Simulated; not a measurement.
# Optical spectrum of TiSeS (model structure), level by level

How far do the settings move the optical read-outs of TiSeS (model structure)? The cell was made here by substitution or stacking, whether or not such a phase is known.

Calculated with an electronic-structure code; DFT, PBE, plane-wave PAW, default files, scalar-relativistic, independent-particle optical response without local fields.

Report form: the programs' logs are mostly left out.

## (1) Starting point

The cell holds 3 atoms: 1 Se, 1 Ti and 1 S. Its edges and angles: a = 3.955 Å, b = 3.955 Å, c = 30.186 Å, α = 90.0°, β = 90.0°, γ = 120.0°. All Sn replaced by Ti in a single layer of SnSeS. Vacuum lies along c. The height across the vacuum is the one that the program set for its solve, not the one typed.

## (2) Relaxation

The structure was built or cut out here, so it is relaxed before any spectrum is computed.

This step: DFT, PBE, plane-wave PAW, default files, scalar-relativistic, relaxation.

File input.yaml:

```yaml
crystal:
  lattice:
    - [3.955444, 0.0, 0.0]
    - [-1.97772201, 3.42551499, 0.0]
    - [0.0, 0.0, 19.0352208]
  atoms:
    - { symbol: Se, position: [0.0, 0.0, 0.58386608] }
    - { symbol: Ti, position: [0.33333333, 0.66666667, 0.49596663] }
    - { symbol: S, position: [0.66666667, 0.33333333, 0.41613392] }
  periodic: [true, true, false]
kpoints:
  mp_grid: { grid: [8, 8, 1] }
scf:
  occupations: { method: fermi_dirac, width: 0.05 }
hamiltonian:
  xc: pbe
  pseudopotentials: { kind: paw }
output:
  forces: true
  stress: true
relax:
  f_tol: 0.02
  max_steps: 50
  cell: {}
```

Run with:

```console
$ dft run input.yaml --threads 4 --pin off --max-ram 8192MiB --backend cpu --events-out ev --progress --plain --runs-dir out
```

It took 28 s on 4 threads of Intel Xeon Platinum 8488C (Sapphire Rapids), shared host; peak memory 0.76 GiB.

With the open boundary the program solves in a cell lengthened to 30.2 Å along the normal; volumes below are of that cell.

The steps of the relaxation:

```
step  energy less that of the first step (eV)  largest force component (eV/Å)  volume (Å³)
   1                                   0.0000                          2.2953       409.00
   2                                  -0.7672                          1.0759       397.92
   3                                  -1.2744                          0.7962       359.63
   4                                  -1.4728                          0.7635       331.36
   5                                  -1.5281                          0.3478       308.94
   6                                  -1.5410                          0.0485       316.42
   7                                  -1.5414                          0.0014       315.17
  8*                                  -1.5401                          0.0017       315.17
```

Relaxation steps marked * repeat the geometry before them on a plane-wave basis chosen anew for their cell, so energy and pressure can jump there.

Forces are held to the 6 operations that the run works with; a distortion that breaks them can't arise in this run.

```
cell as run  before  after   change
      a (Å)   3.955  3.472  -12.2 %
      b (Å)   3.955  3.472  -12.2 %
```

The atoms that moved most (Å, along periodic axes as changes of fractional coordinates times the final cell, across vacuum about the mean position):

```
atom     dx     dy      dz  length
  S3  0.000  0.000   0.134   0.134
 Se1  0.000  0.000  -0.089   0.089
 Ti2  0.000  0.000  -0.045   0.045
```

Final coordinates:

```xyz
3
Lattice="3.4722 0.0000 0.0000 -1.7361 3.0070 0.0000 0.0000 0.0000 30.1856" Properties=species:S:1:pos:R:3
Se    0.0000    0.0000   11.0248
Ti    0.0000    2.0047    9.3958
S     1.7361    1.0023    8.0555
```

The relaxation ends with a largest force component of 0.0017 eV/Å.

## (3) Spectrum

With the density converged, the vertical transitions are summed over the zone.

This step: DFT, PBE, plane-wave PAW, default files, scalar-relativistic, independent-particle optical response without local fields.

File input.yaml:

```yaml
crystal:
  lattice:
    - [3.472207696, 5.1e-09, 0.0]
    - [-1.7361038524, 3.0070200694, 0.0]
    - [0.0, 0.0, 30.1856374017]
  atoms:
    - { symbol: Se, position: [0.0, 0.0, 0.3652322168] }
    - { symbol: Ti, position: [0.3333333333, 0.6666666667, 0.3112680934] }
    - { symbol: S, position: [0.6666666667, 0.3333333333, 0.2668640698] }
  periodic: [true, true, false]
kpoints:
  mp_grid: { grid: [12, 12, 1] }
scf:
  occupations: { method: fermi_dirac, width: 0.05 }
hamiltonian:
  xc: pbe
  pseudopotentials: { kind: paw }
output:
  optics:
    e_range: [0, 12]
    de: 0.05
    sigma: 0.05
    drude_damping: 0.03
    nscf_kmesh: { grid: [21, 21, 1] }
    bands: { spectra_wanted_up_to: 12 }
```

Elapsed: 74 s, on 4 threads; peak memory 2 GiB.

Read-outs, printed or worked out from the files:

```
strongest absorbance peak                           : 1.260 eV
peak absorbance                                     : 22.25 %
bands summed                                        : 62
spectra valid up to                                 : 18.41 eV
program's estimate of the k-sum error in Im epsilon : 0.21 %
electrons in the f-sum                              : 17.99
```

The absorbance of the free sheet, E ∥ x or y has structure finer than the step of the table below, so its rows give means over 0.5 eV, whole bins alone (the curve runs from 0.3 to 12 eV). Peaks (eV: height): 1.25: 22.1, 3.35: 10.6, 3.85: 17.9, 4.35: 14.8, 5.50: 13.1, 7.60: 8.77, 10.10: 17.0.

Absorbance of the free sheet, E ∥ x or y against photon energy; means over each step:

```
photon energy (eV)  absorbance of the free sheet, E ∥ x or y (%)
               1.0                                          7.92
               1.5                                          9.84
               2.0                                          3.70
               2.5                                          5.83
               3.0                                          5.94
               3.5                                          8.76
               4.0                                          13.9
               4.5                                          13.1
               5.0                                          9.44
               5.5                                          8.28
               6.0                                          5.63
               6.5                                          3.81
               7.0                                          3.35
               7.5                                          6.62
               8.0                                          6.08
               8.5                                          8.13
               9.0                                          10.8
               9.5                                          11.2
              10.0                                          13.5
              10.5                                          13.0
              11.0                                          10.8
              11.5                                          9.48
```

## (4) Sum at the mesh points, 20×20×1

Without k·p interpolation the sum runs over the mesh points alone, as most programs do it; it is cheaper and noisier.

Changes to input.yaml since step 3:

```diff
@@ -23,3 +23,4 @@
     drude_damping: 0.03
-    nscf_kmesh: { grid: [21, 21, 1] }
+    nscf_kmesh: { grid: [20, 20, 1] }
+    kdotp_interpolation: "off"
     bands: { spectra_wanted_up_to: 12 }
```

The job ended after 37 s (4 threads; peak memory 1.3 GiB).

This step gave:

| Item | Value |
| --- | --- |
| spectra valid up to | 18.53 eV |
| electrons in the f-sum | 18.02 |

The sum runs over mesh points 0.10 Å⁻¹ apart with no interpolation, so peaks are partly noise of the mesh, and the Drude plasma energy, a sum over the Fermi surface, isn't converged.

The absorbance of the free sheet has structure finer than the step of the table below, so its rows give means over 0.25 eV, whole bins alone (the curve runs from 0.3 to 12 eV). Peaks (eV: height): base run 1.250: 22.1, 3.350: 10.6, 3.850: 17.9, 4.350: 14.8, 5.500: 13.1, 7.600: 8.77, 10.100: 17.0; sum at the mesh points, 20×20×1 1.200: 19.7, 1.500: 20.7, 3.850: 18.9, 4.450: 16.7, 4.800: 16.3, 8.600: 15.3, 10.150: 17.4.

The runs together. Absorbance of the free sheet against photon energy; means over each step:

```
photon energy (eV)  base run (%)  sum at the mesh points, 20×20×1 (%)
              0.50          1.34                                 1.69
              0.75          4.24                                 4.37
              1.00          6.02                                 5.16
              1.25          16.3                                 14.2
              1.50          8.33                                 11.5
              1.75          4.44                                 2.21
              2.00          3.50                                 4.40
              2.25          4.08                                 3.76
              2.50          6.41                                 5.85
              2.75          6.11                                 6.71
              3.00          5.82                                 5.68
              3.25          7.57                                 7.61
              3.50          8.03                                 8.16
              3.75          13.1                                 12.9
              4.00          13.5                                 13.5
              4.25          13.1                                 12.4
              4.50          12.9                                 13.9
              4.75          12.6                                 12.3
              5.00          9.36                                 9.02
              5.25          6.53                                 6.62
              5.50          9.96                                 9.96
              5.75          6.59                                 6.62
              6.00          5.47                                 5.40
              6.25          4.39                                 4.42
              6.50          4.39                                 4.38
              6.75          2.71                                 2.76
              7.00          3.29                                 3.38
              7.25          4.35                                 4.22
              7.50          6.72                                 6.81
              7.75          7.44                                 7.35
              8.00          5.90                                 5.87
              8.25          6.16                                 5.94
              8.50          7.44                                 8.19
              8.75          11.2                                 10.2
              9.00          10.7                                 11.7
              9.25          11.3                                 9.55
              9.50          11.4                                 12.8
              9.75          11.2                                 10.7
             10.00          14.0                                 13.9
             10.25          13.9                                 13.9
             10.50          13.2                                 13.6
             10.75          11.5                                 10.8
             11.00          10.9                                 11.5
             11.25          9.65                                 9.72
             11.50          10.1                                 9.85
             11.75          8.85                                 8.67
```

## (5) One more variant

In this try the input is made faulty on purpose, to show what that does.

Changes to input.yaml since step 4:

```diff
@@ -14,2 +14,3 @@
   occupations: { method: fermi_dirac, width: 0.05 }
+  max_iter: 60
 hamiltonian:
@@ -23,4 +24,5 @@
     drude_damping: 0.03
-    nscf_kmesh: { grid: [20, 20, 1] }
-    kdotp_interpolation: "off"
+    nscf_kmesh: { grid: [21, 21, 1] }
     bands: { spectra_wanted_up_to: 12 }
+basis:
+  ecutwfc: 60
```

Run time: 7.6 s. Hardware: 4 threads; peak memory 0.68 GiB.

The run finished. A setting was moved off its sound value on purpose, so it serves as a test and not as the result.

The fault put into the input: a cutoff far too low (basis = {"ecutwfc": 60}).

The cure is to go back to the base run's input.

The strongest peak, at 1.26 eV before, now lies at 6.24 eV, in 10 % of the base run's time.

The absorbance of the free sheet has structure finer than the step of the table below, so its rows give means over 0.5 eV, whole bins alone (the curve runs from 0.3 to 12 eV). Peaks (eV: height): sound run 1.25: 22.1, 3.35: 10.6, 3.85: 17.9, 4.35: 14.8, 5.50: 13.1, 7.60: 8.77, 10.10: 17.0; this run 3.50: 14.3, 5.15: 12.2, 5.55: 14.5, 5.95: 14.4, 6.25: 16.7, 7.45: 8.60, 8.25: 10.4.

The runs together. The absorbance of the free sheet by photon energy; means over each step:

```
photon energy (eV)  sound run (%)  this run (%)
               1.0           7.92             0
               1.5           9.84             0
               2.0           3.70             0
               2.5           5.83             0
               3.0           5.94         0.176
               3.5           8.76          8.96
               4.0           13.9          6.20
               4.5           13.1          6.58
               5.0           9.44          9.24
               5.5           8.28          11.8
               6.0           5.63          12.9
               6.5           3.81          11.1
               7.0           3.35          7.04
               7.5           6.62          7.49
               8.0           6.08          6.05
               8.5           8.13          8.45
               9.0           10.8          5.84
               9.5           11.2          5.24
              10.0           13.5          3.60
              10.5           13.0          3.97
              11.0           10.8          4.67
              11.5           9.48          4.70
```

## (6) Uniaxial strain, x +4.0 %

Deforming the cell changes overlaps and with them gaps and oscillator strengths.

Changes to input.yaml since step 5:

```diff
@@ -2,4 +2,4 @@
   lattice:
-    - [3.472207696, 5.1e-09, 0.0]
-    - [-1.7361038524, 3.0070200694, 0.0]
+    - [3.6110960039, 5.1e-09, 0.0]
+    - [-1.8055480065, 3.0070200694, 0.0]
     - [0.0, 0.0, 30.1856374017]
@@ -14,3 +14,2 @@
   occupations: { method: fermi_dirac, width: 0.05 }
-  max_iter: 60
 hamiltonian:
@@ -24,5 +23,3 @@
     drude_damping: 0.03
-    nscf_kmesh: { grid: [21, 21, 1] }
+    nscf_kmesh: { grid: [20, 20, 1] }
     bands: { spectra_wanted_up_to: 12 }
-basis:
-  ecutwfc: 60
```

Run time: 2.3 min. Hardware: 4 threads; peak memory 3.1 GiB; 8.9 min of CPU time.

Read-outs, printed or worked out from the files:

- strongest absorbance peak: 3.611 eV
- peak absorbance: 17.58 %
- bands summed: 63
- spectra valid up to: 17.84 eV
- program's estimate of the k-sum error in Im epsilon: 0.14 %
- electrons in the f-sum: 17.95

The atoms keep their fractional positions in the strained cell; they aren't relaxed. Bands touch or overlap by little at this level, so the carriers are few and their weight hangs on smearing, mesh and functional.

The strongest peak, at 1.26 eV before, now lies at 3.61 eV (another peak of like height takes the lead), at 1.9 times the base run's time.

## (7) Functional PBEsol

The cell stays as it is, so only the potential changes with the functional.

This step: DFT, PBEsol, plane-wave PAW, default files, scalar-relativistic, independent-particle optical response without local fields.

Changes to input.yaml since step 6:

```diff
@@ -2,4 +2,4 @@
   lattice:
-    - [3.6110960039, 5.1e-09, 0.0]
-    - [-1.8055480065, 3.0070200694, 0.0]
+    - [3.472207696, 5.1e-09, 0.0]
+    - [-1.7361038524, 3.0070200694, 0.0]
     - [0.0, 0.0, 30.1856374017]
@@ -15,3 +15,3 @@
 hamiltonian:
-  xc: pbe
+  xc: pbesol
   pseudopotentials: { kind: paw }
@@ -23,3 +23,3 @@
     drude_damping: 0.03
-    nscf_kmesh: { grid: [20, 20, 1] }
+    nscf_kmesh: { grid: [21, 21, 1] }
     bands: { spectra_wanted_up_to: 12 }
```

Elapsed: 73 s, on 4 threads; peak memory 2.1 GiB.

This step gave:

| Item | Value |
| --- | --- |
| strongest absorbance peak | 1.238 eV |
| peak absorbance | 22.23 % |
| bands summed | 61 |
| spectra valid up to | 18.22 eV |
| program's estimate of the k-sum error in Im epsilon | 0.21 % |
| electrons in the f-sum | 17.97 |

(Continued in part 2 of 2.)

[Logs are printed without paths, hosts, clocks, repeated set-up lines and the standing remarks that a program may print on its own settings, such as how far it seeks lower states.]

[Hosts, paths, dates, database ids (printed as entryN), source tags and the programs' standing remarks are cut or masked in the printed files.]
